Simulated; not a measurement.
## Formation energy and levels of the self-interstitial Na_i (8-fold void) in NaI (Fm-3m)

Charge states of Na_i (8-fold void) in NaI (Fm-3m), set against the band edges. Model: a cell of 54 host atoms with 1 Na put in.

Program: an electronic-structure code. Level of theory: place-levels on PBEsol runs: charge-transition levels and formation energies with image-charge correction and potential alignment at the atomic sites; PAW set soft_1. Results are calculated unless marked as measured.

## (1) The starting structure

The cell holds 55 atoms: 28 Na and 27 I. Cell: a = 13.582 Å, b = 13.582 Å, c = 13.582 Å, α = 60.0°, β = 60.0°, γ = 60.0°. It derives from NaI (space group Fm-3m). Nearest the centre at fractional (0.750, 0.083, 0.750): Na55 at 0.00 Å, I54 at 2.77 Å, Na41 at 2.77 Å, Na5 at 2.77 Å, I24 at 2.77 Å, I40 at 2.77 Å, Na37 at 2.77 Å, I42 at 2.77 Å.

Coordinates:

```xyz
55
Lattice="0.0000 9.6039 9.6039 9.6039 0.0000 9.6039 9.6039 9.6039 0.0000" Properties=species:S:1:pos:R:3 pbc="T T T"
Na    0.0000    0.0000    0.0000
I     3.2013    3.2013    3.2013
Na    3.2013    3.2013    0.0000
I     6.4026    6.4026    3.2013
Na    6.4026    6.4026    0.0000
I     9.6039    9.6039    3.2013
Na    3.2013    0.0000    3.2013
I     6.4026    3.2013    6.4026
Na    6.4026    3.2013    3.2013
I     9.6039    6.4026    6.4026
Na    9.6039    6.4026    3.2013
I    12.8052    9.6039    6.4026
Na    6.4026    0.0000    6.4026
I     9.6039    3.2013    9.6039
Na    9.6039    3.2013    6.4026
I    12.8052    6.4026    9.6039
Na   12.8052    6.4026    6.4026
I    16.0065    9.6039    9.6039
Na    0.0000    3.2013    3.2013
I     3.2013    6.4026    6.4026
Na    3.2013    6.4026    3.2013
I     6.4026    9.6039    6.4026
Na    6.4026    9.6039    3.2013
I     9.6039   12.8052    6.4026
Na    3.2013    3.2013    6.4026
I     6.4026    6.4026    9.6039
Na    6.4026    6.4026    6.4026
I     9.6039    9.6039    9.6039
Na    9.6039    9.6039    6.4026
I    12.8052   12.8052    9.6039
Na    6.4026    3.2013    9.6039
I     9.6039    6.4026   12.8052
Na    9.6039    6.4026    9.6039
I    12.8052    9.6039   12.8052
Na   12.8052    9.6039    9.6039
I    16.0065   12.8052   12.8052
Na    0.0000    6.4026    6.4026
I     3.2013    9.6039    9.6039
Na    3.2013    9.6039    6.4026
I     6.4026   12.8052    9.6039
Na    6.4026   12.8052    6.4026
I     9.6039   16.0065    9.6039
Na    3.2013    6.4026    9.6039
I     6.4026    9.6039   12.8052
Na    6.4026    9.6039    9.6039
I     9.6039   12.8052   12.8052
Na    9.6039   12.8052    9.6039
I    12.8052   16.0065   12.8052
Na    6.4026    6.4026   12.8052
I     9.6039    9.6039   16.0065
Na    9.6039    9.6039   12.8052
I    12.8052   12.8052   16.0065
Na   12.8052   12.8052   12.8052
I    16.0065   16.0065   16.0065
Na    8.0033   14.4059    8.0033
```

Known beforehand: the electronic dielectric constant, 3.48, and the static one, 7.34, from a response run on this crystal (DFPT, PBEsol) at that run's own cell.

The cell's shortest repeat is 13.6 Å.

## (2) Charge states

Levels follow from differences of total energies between charge states, each relaxed by itself.

Each atom starts 0.05 Å or so off its site in a random direction: a symmetric start keeps its symmetry, and would miss off-centre moves and Jahn–Teller distortions. Forces are taken at one point at (¼, ¼, ¼). The cell holds 1 electron more than the neutral one, with a uniform background that keeps it neutral on the whole.

The sampling was tested on the host first: at the k-points planned (1x1x1 shifted 0.25 0.25 0.25) its energy lies 0.013 eV an atom from the dense-mesh value, under the bound of 0.02 eV set for this test; that bounds the host's error, not the defect's.

One of the inputs; charge, spin and start change from state to state.

qm1.relax/input.yaml reads:

```yaml
crystal:
  lattice:
    - [0.0, 3.20130261, 3.20130261]
    - [3.20130261, 0.0, 3.20130261]
    - [3.20130261, 3.20130261, 0.0]
  atoms:
    - { symbol: Na, position: [0.0, 0.0, 0.0] }
    - { symbol: I, position: [0.5, 0.5, 0.5] }
  supercell: [3, 3, 3]
  defects: [{ interstitial: { symbol: Na, position: [0.75, 0.083333, 0.75] } }]
total_charge: -1
basis:
  ecutwfc: 420
  xc_grid: 2
hamiltonian:
  xc: pbesol
  pseudopotentials: { kind: paw, paw: { folder: soft_1 }, xc_functional: pbe }
kpoints:
  mp_grid: { grid: [1, 1, 1], shift: [0.25, 0.25, 0.25] }
scf:
  occupations: { method: fixed }
  max_iter: 100
output:
  forces: true
  charged_corrections: { epsilon: 3.48, static_epsilon: 7.34 }
relax:
  f_tol: 0.02
  max_steps: 80
  random_displacement: { amplitude: 0.05, seed: 5499 }
checkpoint:
  write: "../qm1.relax.run"
  compress: false
  write_wavefunctions: true
  write_every: 100000
```

Command:

```bash
$ dft run input.yaml --threads 4 --pin off --max-ram 15073MiB --backend cpu --events-out ev --progress --plain --runs-dir out
```

Defect states can disperse in a cell of this size, so the energy is taken again at a 2×2×2 shifted mesh, on the relaxed structure.

The run of this state that the levels use, under PBEsol:

qm1.point/input.yaml reads:

```yaml
crystal:
  checkpoint: "../qm1.relax.run"
  host: checkpoint
total_charge: -1
basis:
  ecutwfc: 420
  xc_grid: 2
hamiltonian:
  xc: pbesol
  pseudopotentials: { kind: paw, paw: { folder: soft_1 }, xc_functional: pbe }
kpoints:
  mp_grid: { grid: [2, 2, 2], shift: [0.5, 0.5, 0.5] }
scf:
  occupations: { method: fermi_dirac, width: 0.01 }
  max_iter: 100
output:
  forces: true
  eigenvalues: true
  charged_corrections:
    epsilon: 3.48
    static_epsilon: 7.34
    defect_position: [0.75, 0.083333, 0.75]
  eigenstates: { localisation: true }
  populations: true
  band_densities: [{ bands: [v1, v1] }, { bands: [c1, c1] }]
  write_density: true
  write_potential: true
  volumetric_format: npy
  elf: true
checkpoint:
  read: "../qm1.relax.run"
  write: "../qm1.point.run"
  compress: false
  write_wavefunctions: false
  write_every: 100000
```

Relaxations under PBEsol at one point at (¼, ¼, ¼); times on 4 threads of Arm Neoverse V2, shared host:

| charge | moment (μB) | occupations | outcome | steps | largest displacement against the far atoms (Å) | time |
| --- | --- | --- | --- | --- | --- | --- |
| −1 | 0 | fixed | converged | 4 | 0.42 | 2.1 min |
| 0 | 1 | fixed | converged | 5 | 0.43 | 4.8 min |
| +1 | 0 | fixed | converged | 5 | 0.42 | 2.4 min |
| −1 | 2 | fixed | converged | 10 | 0.91 | 9.6 min |

Single points under PBEsol at a 2×2×2 shifted mesh; times on 4 threads of Arm Neoverse V2, shared host:

```csv
charge,moment (μB),occupations,outcome,time
−1,0,fermi-dirac,converged,4 min
0,1,fermi-dirac,converged,11 min
+1,0,fermi-dirac,converged,3.7 min
−1,2,fermi-dirac,converged,8.3 min
```

Distances (Å) from Na55 to the nearest atoms after relaxation with PBEsol:

| charge | moment (μB) | 1. | 2. | 3. | 4. | 5. | 6. |
| --- | --- | --- | --- | --- | --- | --- | --- |
| −1 | 0 | I 2.91 | I 2.91 | I 2.91 | I 2.91 | Na 3.18 | Na 3.19 |
| −1 | 2 | I 2.96 | I 2.96 | I 2.96 | Na 2.99 | I 3.25 | Na 3.33 |
| 0 | 1 | I 2.89 | I 2.89 | I 2.89 | I 2.89 | Na 3.19 | Na 3.19 |
| +1 | 0 | I 2.87 | I 2.87 | I 2.87 | I 2.87 | Na 3.18 | Na 3.18 |

## (3) place-levels, PBEsol

A charged cell interacts with its images and the background, and its potential has another zero than the host's. place-levels removes the first by a point-charge model, screened by the static dielectric constant since the ions have relaxed around the charge, and the second by comparing potentials at atoms far from the defect.

The host is a run of the defect-free crystal in the same cutoffs, grids and k-points, so that basis and sampling errors cancel in part in the differences. The host is run in a cell of 2 atoms on a matching mesh. Its band edges are searched through the zone by a band path, so the gap is smaller than, or equal to, that on the mesh. Chemical potentials are energies per atom of Na (bcc), run with the same functional and cutoff.

levels.point.yaml reads:

```yaml
host:
  run: host.point.run
states: [qm1.point.run, q0_M1.point.run, qp1.point.run, qm1_M2.point.run]
geometry_from:
  qm1.point.run: qm1.relax.run
  q0_M1.point.run: q0_M1.relax.run
  qp1.point.run: qp1.relax.run
  qm1_M2.point.run: qm1_M2.relax.run
chemical_potentials:
  Na:
    energy: -1475.868459
    dataset: <sha256 of the dataset>
epsilon: 3.48
static_epsilon: 7.34
vertical:
  - { from: qm1.point.run, to: qm1.point_neutral.run }
  - { from: qp1.point.run, to: qp1.point_neutral.run }
  - { from: qm1_M2.point.run, to: qm1_M2.point_neutral.run }
```

Command:

```bash
$ dft place-levels levels.point.yaml -- --threads 4 --pin off --max-ram 15073MiB
```

Numbers of over 12 decimals in the logs are rounded to 6 here.

Output:

```text
[... repeated set-up lines and file paths are left out, and long positions are rounded to six places ...]
(+1/0) 3.617 eV above the valence edge (+3.940 eV without the band-filling correction), in the conduction band; not on the lower envelope
(0/-1) 3.613 eV above the valence edge (+4.313 eV without the band-filling correction), in the conduction band; not on the lower envelope
(+1/-1) 3.615 eV above the valence edge (+4.126 eV without the band-filling correction), in the conduction band: charges between them are lowest nowhere
formation energy of charge +1: -1.847 eV with the Fermi level at the valence edge
formation energy of charge 0: +1.770 eV with the Fermi level at the valence edge
formation energy of charge -1: +5.383 eV with the Fermi level at the valence edge
vertical -1 to 0: no energy, since no alignment is typed
  the change from vertical[0].from (qm1.point.run) to vertical[0].to (qm1.point_neutral.run): by its potential at epsilon 3.48 it stands at 0.745 0.078 0.744, with an rms radius of about 6.4 Å (3.7 3.7 3.7 Å across the planes of the cell's vectors); [...]
vertical +1 to 0: no energy, since no alignment is typed
  the change from vertical[1].from (qp1.point.run) to vertical[1].to (qp1.point_neutral.run): by its potential at epsilon 3.48 it stands at 0.763 0.095 0.762, with an rms radius of about 5.6 Å (3.2 3.2 3.2 Å across the planes of the cell's vectors); [...]
vertical -1 to 0: no energy, since no alignment is typed
  the change from vertical[2].from (qm1_M2.point.run) to vertical[2].to (qm1_M2.point_neutral.run): by its potential at epsilon 3.48 it stands at 0.736 0.068 0.736, with an rms radius of about 6.4 Å (3.7 3.7 3.7 Å across the planes of the cell's vectors); [...]
  edges by pbesol, gap 3.595 eV; the host is sampled to repeats of 27.16 Å
  the defect's cells are sampled to repeats of 27.16 Å, like sampling
  charge +1: -242072.0194 eV with its correction of +0.331 eV, at epsilon 7.34, aligned at sites: +0.0967 eV, mean over 22 atomic sites at or beyond 6.79 Å from the defect at [0.7500, 0.0833, 0.7500], with +0.000000 for the charge's moments and without [...]
  charge 0: +0.000 eV for its dipole among its images, +0.000 omitted
  charge -1: -242057.2417 eV with its correction of +0.041 eV, at epsilon 7.34, aligned at sites: +0.1931 eV, mean over 22 atomic sites at or beyond 6.79 Å from the defect at [0.7500, 0.0833, 0.7500], with +0.000000 for the charge's moments and without [...]
  charge -1: states[3] (qm1_M2.point.run) stands 0.231 eV higher, with a moment of 2.00 μB against 0.00
  of states[2] (qp1.point.run): it parts from the run at its places by a charge that spreads by about 3.2 Å along one vector (1.9 Å or more is wide), by its potential at epsilon 3.48, taken for that of held ions (one typed too small widens it), where the cell [...]
  of states[1] (q0_M1.point.run): a band-filling correction moves a carrier to the host's band edge, which changes its energy by -0.323 eV; its displacements don't fall off away from the defect: farther atoms stand 0.038 Å off the host's places. [...]
  of states[0] (qm1.point.run): how wide its charge is, is not read beside other atoms or cores, and a band state would take no correction. [...]
  of states[3] (qm1_M2.point.run): how wide its charge is, is not read beside other atoms or cores, and a band state would take no correction. [...]
  of vertical[0].from (qm1.point.run): its displacements don't fall off away from the defect: farther atoms stand 0.04 Å off the host's places. [...]
  of vertical[0].to (qm1.point_neutral.run): its displacements don't fall off away from the defect: farther atoms stand 0.04 Å off the host's places. [...]
  of vertical[1].from (qp1.point.run): its displacements don't fall off away from the defect: farther atoms stand 0.036 Å off the host's places. [...]
  of vertical[1].to (qp1.point_neutral.run): its displacements don't fall off away from the defect: farther atoms stand 0.036 Å off the host's places. [...]
  of vertical[2].from (qm1_M2.point.run): its displacements don't fall off away from the defect: farther atoms stand 0.062 Å off the host's places. [...]
  of vertical[2].to (qm1_M2.point_neutral.run): its displacements don't fall off away from the defect: farther atoms stand 0.062 Å off the host's places. [...]
```

Wall time 0.4 s (4 threads of Arm Neoverse V2, shared host).

Levels between the charges placed, in eV above the valence top:

```
        gap (eV)  (+1/0)  (0/−1)
PBEsol      3.59    3.62    3.61
```

Corrections by state:

| charge | moment (μB) | image terms and alignment (eV) | band filling (eV) | ε used | over the lowest of its charge, as the program ranks them, band filling apart (eV) |
| --- | --- | --- | --- | --- | --- |
| +1 | 0.0 | 0.331 | - | 7.34 | 0.000 |
| 0 | 1.0 | 0.000 | -0.323 | - | 0.000 |
| −1 | 0.0 | 0.041 | -1.022 | 7.34 | 0.000 |
| −1 | 2.0 | 0.061 | - | 7.34 | 0.231 |

The charged structures listed were also run neutral, and place-levels reads from each pair, by the potential or the spins, how wide the charge is by which they differ; that can be the carrier of either run.

```
charge  rms radius (Å)  spread where it is widest against the cell (Å)  wide from (Å)  reading
    +1             5.6                                            3.24           1.92     wide
    −1             6.4                                            3.68           1.92     wide
```

The neutral runs of these pairs need not share the spin of the lowest neutral state, and very wide values only mean spread over the cell.

From the program's caveats on the states, each cut to its opening words:

- charge +1: it parts from the run at its places by a charge that spreads by about 3.2 Å along one vector (1.9 Å or more is wide), by its potential at epsilon 3.48, taken [...]
- charge +1: its displacements don't fall off away from the defect: farther atoms stand 0.036 Å off the host's places
- charge 0 (1 μB): a band-filling correction moves a carrier to the host's band edge, which changes its energy by -0.323 eV
- charge 0 (1 μB): its displacements don't fall off away from the defect: farther atoms stand 0.038 Å off the host's places
- charge 0 (1 μB): its moments are held at its close (magnetization.spin_locking), by a field of 0.238 eV a Bohr magneton, and its energy and levels are of the state that this [...]
- charge −1, −1 (2 μB): how wide its charge is, is not read beside other atoms or cores, and a band state would take no correction
- charge −1: a band-filling correction moves a carrier to the host's band edge, which changes its energy by -1.022 eV
- charge −1: its displacements don't fall off away from the defect: farther atoms stand 0.04 Å off the host's places
- charge −1 (2 μB): its displacements don't fall off away from the defect: farther atoms stand 0.062 Å off the host's places
- charge −1 (2 μB): its moments are held at its close (magnetization.spin_locking), by a field of 0.312 eV a Bohr magneton, and its energy and levels are of the state that this [...]

The host's formation energy from the elements is -1.263 eV per atom; it sets how far the chemical potentials can move.

Formation energies (eV), I-rich (Δμ(I) = 0.00 eV, Δμ(Na) = -2.53 eV):

```csv
charge,Fermi level at the valence top,at the conduction bottom
+1,0.68,4.27
0,4.30,4.30
−1,7.91,4.31
```

Formation energies (eV), Na-rich (Δμ(Na) = 0.00 eV, Δμ(I) = -2.53 eV):

```csv
charge,Fermi level at the valence top,at the conduction bottom
+1,-1.85,1.75
0,1.77,1.77
−1,5.38,1.79
```

## (4) The same at the relaxations' own k-points

The relaxations' own energies give the levels at their sampling, for comparison.

levels.relax_mesh.yaml reads:

```yaml
host:
  run: host.relax.run
states: [qm1.relax.run, q0_M1.relax.run, qp1.relax.run, qm1_M2.relax.run]
chemical_potentials:
  Na:
    energy: -1475.868459
    dataset: <sha256 of the dataset>
```

Command:

```bash
$ dft place-levels levels.relax_mesh.yaml -- --threads 4 --pin off --max-ram 15073MiB
```

Output:

```text
(+1/0) 3.532 eV above the valence edge, 0.055 eV under the conduction edge
[...]
formation energy of charge +1: -1.832 eV with the Fermi level at the valence edge
formation energy of charge 0: +1.700 eV with the Fermi level at the valence edge
formation energy of charge -1: +5.321 eV with the Fermi level at the valence edge
  edges by pbesol, gap 3.588 eV; the host is sampled to repeats of 13.58 Å
[... the lines on each state left out ...]
```

Wall time 0.12 s (4 threads).

Levels between neighbouring charges, in eV above the valence top:

```csv
,gap (eV),(+1/0),(0/−1)
"one point at (¼, ¼, ¼)",3.59,3.53,3.62
a 2×2×2 shifted mesh,3.59,3.62,3.61
```

Going from one point at (¼, ¼, ¼) to a 2×2×2 shifted mesh moves formation energies against the elements by up to 0.07 eV; band-filling terms, which differ between samplings, are in these energies.

## (5) Outcome

| Item | Value |
| --- | --- |
| gap of the host | 3.59 eV (PBEsol) |
| level (plus 1/0) | 3.62 eV above the valence top, past the conduction bottom, not a change between lowest states (3.94 eV above the valence top without the band-filling term) |
| level (0/minus 1) | 3.61 eV above the valence top, past the conduction bottom, not a change between lowest states (4.31 eV above the valence top without the band-filling term) |
| lowest of the charges placed, just above the valence top (0.02 eV) | +1 |
| lowest of the charges placed, just below the conduction bottom (0.02 eV) | +1 |
| lowest formation energy at mid-gap of the charges run, I-rich | 2.48 eV |
| lowest formation energy at mid-gap of the charges run, Na-rich | -0.05 eV |

Of the charges placed (−1, 0 and +1), +1 is the lowest from 0.02 eV above the valence top to 0.02 eV below the conduction bottom, a gap of 3.59 eV. Charges above +1 were not placed, so these runs say nothing of levels that involve them. States placed: +1 at 0 μB; 0 at 1 μB; −1 at 0 μB and 2 μB. Other spin states or structures, where not listed, weren't placed. The program finds carriers beyond a band edge of the host and adds a band-filling term at charge −1 (-1.02 eV) and 0 (-0.32 eV); steps to such a charge show no bound level, and a defect level inside a band would be read the same way. Going from one point at (¼, ¼, ¼) to a 2×2×2 shifted mesh moves formation energies against the elements by up to 0.07 eV; band-filling terms, which differ between samplings, are in these energies. Limits: PBEsol makes the gap too small and tends to spread out bound carriers; spin–orbit coupling, which can matter with heavy atoms, is left out.

[Logs are printed without paths, hosts, clocks, repeated set-up lines and the standing remarks that a program may print on its own settings, such as how far it seeks lower states.]

[Hosts, paths, dates, database ids (printed as entryN), source tags and the programs' standing remarks are cut or masked in the printed files.]

[Where a table of states has a column of steps, it counts the stored structures, which are thinned; the runs took as many ionic steps or more.]

[A defect's name tells the site on which it was built; relaxed atoms can leave that site.]

[For some hosts the program warned that the k-mesh of the response run may be too coarse for force constants and the static dielectric constant; such warnings are not shown here.]
